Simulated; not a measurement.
# SrCl2 (Fm-3m): the host for defect calculations, part 2 of 2

Aim: the runs on the perfect crystal SrCl2 (Fm-3m) that a defect calculation needs first.

Plane-wave PAW DFT, LDA; relaxation of the defect-free supercell from its symmetric sites (the session's first sound run).

So far: The starting structure; Defect free supercell relaxed from its symmetric sites.

### Step 3. Defect free supercell relaxed from displaced atoms

This step: plane-wave PAW DFT, LDA; relaxation of the defect-free supercell from random displacements, a test of the host's stability.

pristine.rattled/input.yaml, as its differences from pristine.symmetric/input.yaml of step 2:

```diff
@@ -57,6 +57,6 @@
   f_tol: 0.01
-  max_steps: 60
-  escape_saddle: false
+  max_steps: 120
+  random_displacement: { amplitude: 0.08, seed: 57 }
 checkpoint:
-  write: "../pristine.symmetric.run"
+  write: "../pristine.rattled.run"
   compress: false
```

Launch:

```sh
$ dft run input.yaml --threads 4 --pin off --max-ram 15073MiB --backend cpu --events-out ev --progress --plain --runs-dir out
```

Numbers of over 12 decimals in the logs are rounded to 6 here.

The program printed:

```text
[...]
Crystal: 135 atoms, lattice volume = 3540.354 Å³
Basis set: ecut = 420 eV, 69141 PW (Γ), exchange–correlation on 200×200×324 points (8 copies of the dense FFT grid, shifted against one another)
Bands: 675, of which v1, the nominal top of the filled ones, is band 540 counted from 1 (539 counted from 0)
Symmetry: 1 space group operations
k-points: 1
[...]
SCF iter   1: F=—  HF=-249302.934597 eV  |F-HF|=—  |Δ(HF+E_count)|=         —  Δρ=6.40e-3  dr2=1.43e0  ethr=1.77e-3  ⟨swp⟩=12.0  Hψ=4017  notcnv=0  defer=20
[...]
SCF iter   7: F=-249302.505929 eV  HF=-249302.505929 eV  |F-HF|=6.17e-9  |Δ(HF+E_count)|=   2.43e-6  Δρ=2.23e-6  dr2=1.57e-7  ethr=2.31e-10  ⟨swp⟩=4.0  Hψ=1784  notcnv=0
SCF 1 converged in 7 iterations: F = -249302.505929 eV  dr2 = 1.57e-7
[...]
relax step   1: F+E_penalty+E_count = -249302.50592862 eV  Δ(F+E_penalty+E_count) = +0.000e0 eV  max|allowed force component| = 5.646e-1 eV/Å  Δτ_max = 0.0000 Å  (7 SCF iters, dr2 threshold 2.50e-6 eV, accepted)
[... the SCF cycles and remarks between the steps are left out from here to the last step ...]
relax step   2: F+E_penalty+E_count = -249303.84874372 eV  Δ(F+E_penalty+E_count) = -1.343e0 eV  max|allowed force component| = 3.420e-1 eV/Å  Δτ_max = 0.1524 Å  (6 SCF iters, dr2 threshold 1.99e-5 eV, accepted)
relax step   3: F+E_penalty+E_count = -249304.22983048 eV  Δ(F+E_penalty+E_count) = -3.811e-1 eV  max|allowed force component| = 1.655e-2 eV/Å  Δτ_max = 0.0764 Å  (6 SCF iters, dr2 threshold 7.31e-6 eV, accepted)
relax step   4: F+E_penalty+E_count = -249304.22983083 eV  Δ(F+E_penalty+E_count) = -3.584e-7 eV  max|allowed force component| = 1.657e-2 eV/Å  Δτ_max = 0.0000 Å  (3 SCF iters, accepted)
SCF iter   1: F=—  HF=-249304.230314 eV  |F-HF|=—  |Δ(HF+E_count)|=         —  Δρ=1.81e-4  dr2=1.92e-3  ethr=2.00e-6  ⟨swp⟩=5.0  Hψ=1551  notcnv=0  defer=126
[...]
SCF iter   5: F=-249304.230923 eV  HF=-249304.230923 eV  |F-HF|=2.07e-9  |Δ(HF+E_count)|=   1.62e-8  Δρ=6.87e-7  dr2=2.36e-8  ethr=9.26e-12  ⟨swp⟩=4.0  Hψ=2029  notcnv=0
SCF 5 converged in 5 iterations: F = -249304.230923 eV  dr2 = 2.36e-8
relax step   5: F+E_penalty+E_count = -249304.23092316 eV  Δ(F+E_penalty+E_count) = -1.092e-3 eV  max|allowed force component| = 1.339e-3 eV/Å  Δτ_max = 0.0051 Å  (5 SCF iters, accepted)
SCF converged after 5 iterations
Free energy (F): -249304.230923 eV
[...]
Internal energy: -249304.230923 eV  (E = F + TS)
E sigma→0 (E₀):  -249304.230923 eV
Fermi energy:    6.116900 eV
[...]
--- Forces (eV/Å), atoms counted from 1 ---
  atom   1  Sr     0.00055937    -0.00033895     0.00028164
  atom   2  Cl    -0.00030519    -0.00068619    -0.00001295
  atom   3  Cl    -0.00008165    -0.00034468     0.00049494
  atom   4  Sr     0.00086100     0.00013450     0.00005619
  atom   5  Cl    -0.00069414    -0.00042932     0.00047312
  atom   6  Cl    -0.00062919    -0.00015500    -0.00014098
  atom   7  Sr     0.00060084     0.00060865    -0.00065800
  atom   8  Cl    -0.00004980     0.00000339     0.00028256
  atom   9  Cl    -0.00006372    -0.00021234    -0.00024147
  atom  10  Sr    -0.00007772    -0.00067645    -0.00001539
  atom  11  Cl     0.00047136     0.00010585    -0.00057799
  atom  12  Cl     0.00022118     0.00064673    -0.00035082
  atom  13  Sr     0.00001275    -0.00050510     0.00014162
  atom  14  Cl     0.00004267     0.00010866    -0.00043429
  atom  15  Cl     0.00024709     0.00025132    -0.00004870
  atom  16  Sr     0.00057728     0.00051232    -0.00016073
  atom  17  Cl    -0.00019517    -0.00029208     0.00043570
  atom  18  Cl    -0.00033262    -0.00038633     0.00078539
  atom  19  Sr     0.00109530     0.00080071    -0.00063354
  atom  20  Cl    -0.00079610    -0.00010936     0.00001049
  atom  21  Cl    -0.00059736     0.00029468     0.00056129
  atom  22  Sr     0.00053644     0.00012718    -0.00051088
  atom  23  Cl    -0.00023430     0.00008540    -0.00003411
  atom  24  Cl    -0.00086474    -0.00007027    -0.00001373
  atom  25  Sr    -0.00051686    -0.00026986     0.00000765
  atom  26  Cl     0.00036398     0.00007745     0.00014718
  atom  27  Cl     0.00033112    -0.00018706    -0.00039073
  atom  28  Sr    -0.00005615    -0.00026699     0.00003606
  atom  29  Cl     0.00027186     0.00065775     0.00032289
  atom  30  Cl     0.00037895     0.00003105     0.00008654
  atom  31  Sr     0.00016822    -0.00059508    -0.00007634
  atom  32  Cl    -0.00100002    -0.00056541     0.00026668
  atom  33  Cl    -0.00035858    -0.00001942     0.00021122
  atom  34  Sr     0.00116541     0.00037085    -0.00107028
  atom  35  Cl    -0.00021306    -0.00018323     0.00027459
  atom  36  Cl    -0.00049115     0.00031079     0.00018162
  atom  37  Sr     0.00109767     0.00077126    -0.00022051
  atom  38  Cl     0.00022813     0.00010958     0.00010728
  atom  39  Cl    -0.00032467    -0.00001162     0.00000528
  atom  40  Sr    -0.00035732     0.00017304     0.00052818
  atom  41  Cl     0.00001922     0.00018535    -0.00006232
  atom  42  Cl     0.00018563     0.00010067    -0.00002154
  atom  43  Sr    -0.00064698    -0.00048352     0.00020514
  atom  44  Cl    -0.00017870     0.00015564    -0.00004106
  atom  45  Cl     0.00014593    -0.00003039     0.00014607
  atom  46  Sr     0.00056922    -0.00015726     0.00032222
  atom  47  Cl    -0.00042603     0.00012692     0.00029377
  atom  48  Cl    -0.00039866     0.00032263    -0.00004978
  atom  49  Sr     0.00105566     0.00074516    -0.00068871
  atom  50  Cl    -0.00044807     0.00002077    -0.00007318
  atom  51  Cl    -0.00041143    -0.00035856     0.00011002
  atom  52  Sr     0.00061474     0.00042260    -0.00077882
  atom  53  Cl     0.00018210     0.00024571    -0.00008486
  atom  54  Cl     0.00004019     0.00005957    -0.00006564
  atom  55  Sr     0.00027792    -0.00022821     0.00027732
  atom  56  Cl     0.00002404     0.00013362    -0.00002273
  atom  57  Cl     0.00000642     0.00027811    -0.00039901
  atom  58  Sr     0.00027491    -0.00060996     0.00043063
  atom  59  Cl    -0.00000116     0.00019136    -0.00009028
  atom  60  Cl    -0.00087751     0.00002186     0.00016759
  atom  61  Sr     0.00055754     0.00014144    -0.00068403
  atom  62  Cl    -0.00061428    -0.00009791     0.00011869
  atom  63  Cl    -0.00069197    -0.00012645     0.00048915
  atom  64  Sr     0.00060247     0.00018847    -0.00081653
  atom  65  Cl    -0.00021089    -0.00019747     0.00054878
  atom  66  Cl    -0.00067506    -0.00095613     0.00014763
  atom  67  Sr     0.00073516     0.00023380    -0.00006867
  atom  68  Cl     0.00001560    -0.00014867     0.00007462
  atom  69  Cl    -0.00033426     0.00016843     0.00001623
  atom  70  Sr     0.00017941    -0.00017497     0.00048338
  atom  71  Cl     0.00043350    -0.00015988    -0.00007400
  atom  72  Cl     0.00052545     0.00084542    -0.00005356
  atom  73  Sr    -0.00002880    -0.00007519     0.00008126
  atom  74  Cl    -0.00057550    -0.00013925     0.00014940
  atom  75  Cl     0.00008169     0.00020426     0.00037449
  atom  76  Sr     0.00092643     0.00023532    -0.00035290
  atom  77  Cl    -0.00033993    -0.00001377     0.00018642
  atom  78  Cl    -0.00052765     0.00038023     0.00012453
  atom  79  Sr     0.00112952     0.00091912    -0.00018562
  atom  80  Cl    -0.00015333    -0.00021888     0.00041776
  atom  81  Cl    -0.00059236    -0.00021521     0.00027514
  atom  82  Sr     0.00030890     0.00022068    -0.00044415
  atom  83  Cl    -0.00001102    -0.00010716    -0.00004870
  atom  84  Cl    -0.00002506    -0.00012758     0.00042410
  atom  85  Sr    -0.00133924    -0.00082756     0.00024351
  atom  86  Cl    -0.00037723     0.00020206    -0.00004671
  atom  87  Cl     0.00062133    -0.00002374    -0.00009696
  atom  88  Sr     0.00001480    -0.00055756    -0.00012404
  atom  89  Cl    -0.00036084     0.00010469     0.00009729
  atom  90  Cl     0.00038191     0.00020190     0.00018380
  atom  91  Sr     0.00059792    -0.00020030    -0.00049172
  atom  92  Cl    -0.00003137    -0.00025384     0.00002706
  atom  93  Cl    -0.00015976     0.00001437     0.00025615
  atom  94  Sr     0.00114385     0.00010749    -0.00063069
  atom  95  Cl    -0.00032484    -0.00046297     0.00031908
  atom  96  Cl    -0.00065391    -0.00002764     0.00010184
  atom  97  Sr     0.00084341     0.00044358    -0.00007715
  atom  98  Cl     0.00017375    -0.00011263     0.00045130
  atom  99  Cl    -0.00014943    -0.00004826     0.00003711
  atom 100  Sr     0.00006413    -0.00038766     0.00023448
  atom 101  Cl    -0.00036511     0.00011832     0.00002094
  atom 102  Cl    -0.00008106     0.00047762    -0.00004907
  atom 103  Sr     0.00014552    -0.00070741    -0.00006908
  atom 104  Cl     0.00014138    -0.00005291    -0.00004551
  atom 105  Cl    -0.00023892     0.00039853     0.00005915
  atom 106  Sr     0.00013892    -0.00019499     0.00005373
  atom 107  Cl    -0.00050377    -0.00021010     0.00081603
  atom 108  Cl    -0.00003559    -0.00041425     0.00015908
  atom 109  Sr     0.00117266     0.00085051    -0.00080285
  atom 110  Cl    -0.00006495    -0.00019660     0.00038490
  atom 111  Cl    -0.00012185    -0.00006415     0.00060015
  atom 112  Sr     0.00077200     0.00025746    -0.00059032
  atom 113  Cl    -0.00012850     0.00011422    -0.00037739
  atom 114  Cl    -0.00013546     0.00039563     0.00062247
  atom 115  Sr    -0.00043720    -0.00077949     0.00002845
  atom 116  Cl     0.00000654    -0.00001335    -0.00001349
  atom 117  Cl     0.00008548     0.00028574     0.00012330
  atom 118  Sr    -0.00027153    -0.00045166    -0.00000204
  atom 119  Cl    -0.00024081    -0.00044384    -0.00008387
  atom 120  Cl    -0.00012715    -0.00045454    -0.00040537
  atom 121  Sr     0.00048189     0.00040696    -0.00030093
  atom 122  Cl    -0.00068476     0.00026358     0.00012276
  atom 123  Cl    -0.00038637     0.00003049     0.00030356
  atom 124  Sr     0.00065186     0.00021928    -0.00050518
  atom 125  Cl    -0.00068443    -0.00048480    -0.00036139
  atom 126  Cl    -0.00044437    -0.00006504     0.00030577
  atom 127  Sr     0.00015228    -0.00004950    -0.00021180
  atom 128  Cl    -0.00016214     0.00010476    -0.00026218
  atom 129  Cl    -0.00041887    -0.00024561    -0.00031315
  atom 130  Sr     0.00009766    -0.00035586     0.00014553
  atom 131  Cl    -0.00022827     0.00051001    -0.00001603
  atom 132  Cl    -0.00071703    -0.00003643    -0.00047878
  atom 133  Sr    -0.00003547     0.00050445    -0.00009578
  atom 134  Cl     0.00032274     0.00024054    -0.00013653
  atom 135  Cl     0.00021431     0.00007370     0.00001343
  max |Σ_I F_I| component: 2.82e-5 eV/Å
--- Relaxed structure (5 steps of the walk, 5 accepted, 0 SCFs on fresh bases) ---
  F+E_penalty+E_count = -249304.23092316 eV   max|allowed force component| = 1.339e-3 eV/Å
  atoms:
    - { symbol: Sr, position: [6.380064206689163e-5, 0.000200, -0.000288] }
    - { symbol: Cl, position: [0.250077, 0.250236, 0.149719] }
    - { symbol: Cl, position: [0.083391, 0.083526, 0.049726] }
    - { symbol: Sr, position: [4.956093341322663e-5, 0.000229, 0.199716] }
    - { symbol: Cl, position: [0.250035, 0.250248, 0.349730] }
    - { symbol: Cl, position: [0.083389, 0.083588, 0.249715] }
    - { symbol: Sr, position: [6.868032806686203e-5, 0.000259, 0.399703] }
    - { symbol: Cl, position: [0.250047, 0.250219, 0.549716] }
    - { symbol: Cl, position: [0.083406, 0.083570, 0.449719] }
    - { symbol: Sr, position: [6.271757390565697e-5, 0.000231, 0.599720] }
    - { symbol: Cl, position: [0.250086, 0.250216, 0.749698] }
    - { symbol: Cl, position: [0.083387, 0.083576, 0.649712] }
    - { symbol: Sr, position: [6.747228763221889e-5, 0.000219, 0.799711] }
    - { symbol: Cl, position: [0.250058, 0.250240, 0.949707] }
    - { symbol: Cl, position: [0.083397, 0.083551, 0.849709] }
    - { symbol: Sr, position: [7.404800636728881e-5, 0.333539, -0.000297] }
    - { symbol: Cl, position: [0.250048, 0.583559, 0.149719] }
    - { symbol: Cl, position: [0.083386, 0.416862, 0.049734] }
    - { symbol: Sr, position: [6.422366703748295e-5, 0.333558, 0.199704] }
    - { symbol: Cl, position: [0.250029, 0.583598, 0.349714] }
    - { symbol: Cl, position: [0.083362, 0.416900, 0.249725] }
    - { symbol: Sr, position: [4.842160319704081e-5, 0.333572, 0.399720] }
    - { symbol: Cl, position: [0.250035, 0.583584, 0.549720] }
    - { symbol: Cl, position: [0.083354, 0.416928, 0.449735] }
    - { symbol: Sr, position: [4.345968244809373e-5, 0.333581, 0.599724] }
    - { symbol: Cl, position: [0.250057, 0.583543, 0.749719] }
    - { symbol: Cl, position: [0.083396, 0.416902, 0.649716] }
    - { symbol: Sr, position: [7.699282475254199e-5, 0.333554, 0.799711] }
    - { symbol: Cl, position: [0.250042, 0.583557, 0.949706] }
    - { symbol: Cl, position: [0.083395, 0.416882, 0.849713] }
    - { symbol: Sr, position: [5.5669153823101336e-5, 0.666865, -0.000271] }
    - { symbol: Cl, position: [0.250040, 0.916907, 0.149735] }
    - { symbol: Cl, position: [0.083380, 0.750210, 0.049725] }
    - { symbol: Sr, position: [5.5606719067902155e-5, 0.666894, 0.199705] }
    - { symbol: Cl, position: [0.250062, 0.916913, 0.349709] }
    - { symbol: Cl, position: [0.083356, 0.750247, 0.249711] }
    - { symbol: Sr, position: [5.200421126944077e-5, 0.666920, 0.399699] }
    - { symbol: Cl, position: [0.250065, 0.916889, 0.549713] }
    - { symbol: Cl, position: [0.083367, 0.750257, 0.449721] }
    - { symbol: Sr, position: [3.968295657447163e-5, 0.666922, 0.599720] }
    - { symbol: Cl, position: [0.250064, 0.916883, 0.749706] }
    - { symbol: Cl, position: [0.083377, 0.750234, 0.649733] }
    - { symbol: Sr, position: [4.819529193900163e-5, 0.666893, 0.799731] }
    - { symbol: Cl, position: [0.250053, 0.916885, 0.949708] }
    - { symbol: Cl, position: [0.083394, 0.750211, 0.849721] }
    - { symbol: Sr, position: [0.333375, 0.000219, -0.000275] }
    - { symbol: Cl, position: [0.583376, 0.250240, 0.149713] }
    - { symbol: Cl, position: [0.416713, 0.083579, 0.049710] }
    - { symbol: Sr, position: [0.333403, 0.000247, 0.199700] }
    - { symbol: Cl, position: [0.583379, 0.250247, 0.349709] }
    - { symbol: Cl, position: [0.416728, 0.083570, 0.249726] }
    - { symbol: Sr, position: [0.333409, 0.000233, 0.399705] }
    - { symbol: Cl, position: [0.583389, 0.250238, 0.549702] }
    - { symbol: Cl, position: [0.416729, 0.083565, 0.449713] }
    - { symbol: Sr, position: [0.333404, 0.000213, 0.599710] }
    - { symbol: Cl, position: [0.583385, 0.250235, 0.749717] }
    - { symbol: Cl, position: [0.416725, 0.083559, 0.649711] }
    - { symbol: Sr, position: [0.333398, 0.000210, 0.799715] }
    - { symbol: Cl, position: [0.583392, 0.250243, 0.949713] }
    - { symbol: Cl, position: [0.416692, 0.083564, 0.849739] }
    - { symbol: Sr, position: [0.333401, 0.333565, -0.000293] }
    - { symbol: Cl, position: [0.583366, 0.583583, 0.149711] }
    - { symbol: Cl, position: [0.416703, 0.416901, 0.049728] }
    - { symbol: Sr, position: [0.333388, 0.333573, 0.199723] }
    - { symbol: Cl, position: [0.583377, 0.583558, 0.349720] }
    - { symbol: Cl, position: [0.416719, 0.416901, 0.249734] }
    - { symbol: Sr, position: [0.333377, 0.333574, 0.399718] }
    - { symbol: Cl, position: [0.583399, 0.583561, 0.549722] }
    - { symbol: Cl, position: [0.416697, 0.416917, 0.449717] }
    - { symbol: Sr, position: [0.333390, 0.333560, 0.599704] }
    - { symbol: Cl, position: [0.583422, 0.583548, 0.749711] }
    - { symbol: Cl, position: [0.416718, 0.416898, 0.649702] }
    - { symbol: Sr, position: [0.333398, 0.333552, 0.799706] }
    - { symbol: Cl, position: [0.583372, 0.583574, 0.949724] }
    - { symbol: Cl, position: [0.416725, 0.416884, 0.849716] }
    - { symbol: Sr, position: [0.333393, 0.666884, -0.000297] }
    - { symbol: Cl, position: [0.583383, 0.916906, 0.149711] }
    - { symbol: Cl, position: [0.416684, 0.750246, 0.049721] }
    - { symbol: Sr, position: [0.333373, 0.666905, 0.199709] }
    - { symbol: Cl, position: [0.583399, 0.916880, 0.349716] }
    - { symbol: Cl, position: [0.416704, 0.750237, 0.249726] }
    - { symbol: Sr, position: [0.333374, 0.666917, 0.399718] }
    - { symbol: Cl, position: [0.583402, 0.916894, 0.549710] }
    - { symbol: Cl, position: [0.416714, 0.750217, 0.449733] }
    - { symbol: Sr, position: [0.333379, 0.666894, 0.599736] }
    - { symbol: Cl, position: [0.583370, 0.916916, 0.749725] }
    - { symbol: Cl, position: [0.416748, 0.750205, 0.649718] }
    - { symbol: Sr, position: [0.333410, 0.666875, 0.799710] }
    - { symbol: Cl, position: [0.583374, 0.916900, 0.949722] }
    - { symbol: Cl, position: [0.416726, 0.750204, 0.849712] }
    - { symbol: Sr, position: [0.666736, 0.000227, -0.000292] }
    - { symbol: Cl, position: [0.916732, 0.250219, 0.149705] }
    - { symbol: Cl, position: [0.750052, 0.083557, 0.049715] }
    - { symbol: Sr, position: [0.666735, 0.000221, 0.199707] }
    - { symbol: Cl, position: [0.916717, 0.250242, 0.349719] }
    - { symbol: Cl, position: [0.750037, 0.083577, 0.249719] }
    - { symbol: Sr, position: [0.666728, 0.000237, 0.399703] }
    - { symbol: Cl, position: [0.916716, 0.250226, 0.549721] }
    - { symbol: Cl, position: [0.750054, 0.083563, 0.449716] }
    - { symbol: Sr, position: [0.666722, 0.000245, 0.599713] }
    - { symbol: Cl, position: [0.916716, 0.250236, 0.749722] }
    - { symbol: Cl, position: [0.750037, 0.083570, 0.649725] }
    - { symbol: Sr, position: [0.666715, 0.000233, 0.799725] }
    - { symbol: Cl, position: [0.916740, 0.250201, 0.949713] }
    - { symbol: Cl, position: [0.750044, 0.083573, 0.849721] }
    - { symbol: Sr, position: [0.666725, 0.333559, -0.000281] }
    - { symbol: Cl, position: [0.916694, 0.583553, 0.149728] }
    - { symbol: Cl, position: [0.750067, 0.416891, 0.049712] }
    - { symbol: Sr, position: [0.666731, 0.333575, 0.199693] }
    - { symbol: Cl, position: [0.916714, 0.583563, 0.349715] }
    - { symbol: Cl, position: [0.750047, 0.416884, 0.249713] }
    - { symbol: Sr, position: [0.666726, 0.333564, 0.399702] }
    - { symbol: Cl, position: [0.916722, 0.583595, 0.549714] }
    - { symbol: Cl, position: [0.750029, 0.416890, 0.449728] }
    - { symbol: Sr, position: [0.666720, 0.333559, 0.599724] }
    - { symbol: Cl, position: [0.916725, 0.583565, 0.749717] }
    - { symbol: Cl, position: [0.750053, 0.416892, 0.649723] }
    - { symbol: Sr, position: [0.666732, 0.333566, 0.799723] }
    - { symbol: Cl, position: [0.916727, 0.583545, 0.949727] }
    - { symbol: Cl, position: [0.750072, 0.416903, 0.849729] }
    - { symbol: Sr, position: [0.666714, 0.666905, -0.000288] }
    - { symbol: Cl, position: [0.916703, 0.916910, 0.149712] }
    - { symbol: Cl, position: [0.750041, 0.750229, 0.049725] }
    - { symbol: Sr, position: [0.666707, 0.666895, 0.199719] }
    - { symbol: Cl, position: [0.916733, 0.916928, 0.349708] }
    - { symbol: Cl, position: [0.750038, 0.750224, 0.249726] }
    - { symbol: Sr, position: [0.666718, 0.666884, 0.399726] }
    - { symbol: Cl, position: [0.916726, 0.916930, 0.549708] }
    - { symbol: Cl, position: [0.750062, 0.750241, 0.449717] }
    - { symbol: Sr, position: [0.666747, 0.666894, 0.599714] }
    - { symbol: Cl, position: [0.916703, 0.916911, 0.749719] }
    - { symbol: Cl, position: [0.750041, 0.750267, 0.649729] }
    - { symbol: Sr, position: [0.666722, 0.666909, 0.799713] }
    - { symbol: Cl, position: [0.916735, 0.916878, 0.949704] }
    - { symbol: Cl, position: [0.750053, 0.750226, 0.849723] }
```

Elapsed: 3.3 min, on 4 threads of Arm Neoverse V2, shared host; peak memory 4.9 GiB.

Step by step:

```csv
step,energy less that of the first step (eV),largest force component (eV/Å)
1,0.0000,0.5646
2,-1.3428,0.3420
3,-1.7239,0.0165
4,-1.7239,0.0166
5,-1.7250,0.0013
```

The relaxation ends 13 meV an atom lower than the displaced start, with a largest force component of 0.0013 eV/Å.

### Step 4. Outcome

* supercell relaxed in its symmetry less the displaced and relaxed one: 0.000 eV

The energy fell by 1.725 eV from the randomly displaced start; the atoms end within 0.005 Å of the sites as typed, once the mean shift is taken out. The displaced cell ends within 0.01 eV of the symmetric one relaxed in its symmetry, so no lower structure shows in this supercell. All at zero temperature.

[Logs are printed without paths, hosts, clocks, repeated set-up lines and the standing remarks that a program may print on its own settings, such as how far it seeks lower states.]

[Hosts, paths, dates, database ids (printed as entryN), source tags and the programs' standing remarks are cut or masked in the printed files.]

[Runs of the host that timed out are not shown.]

[For some hosts the program warned that the k-mesh of the response run may be too coarse for force constants and the static dielectric constant; such warnings are not always shown.]
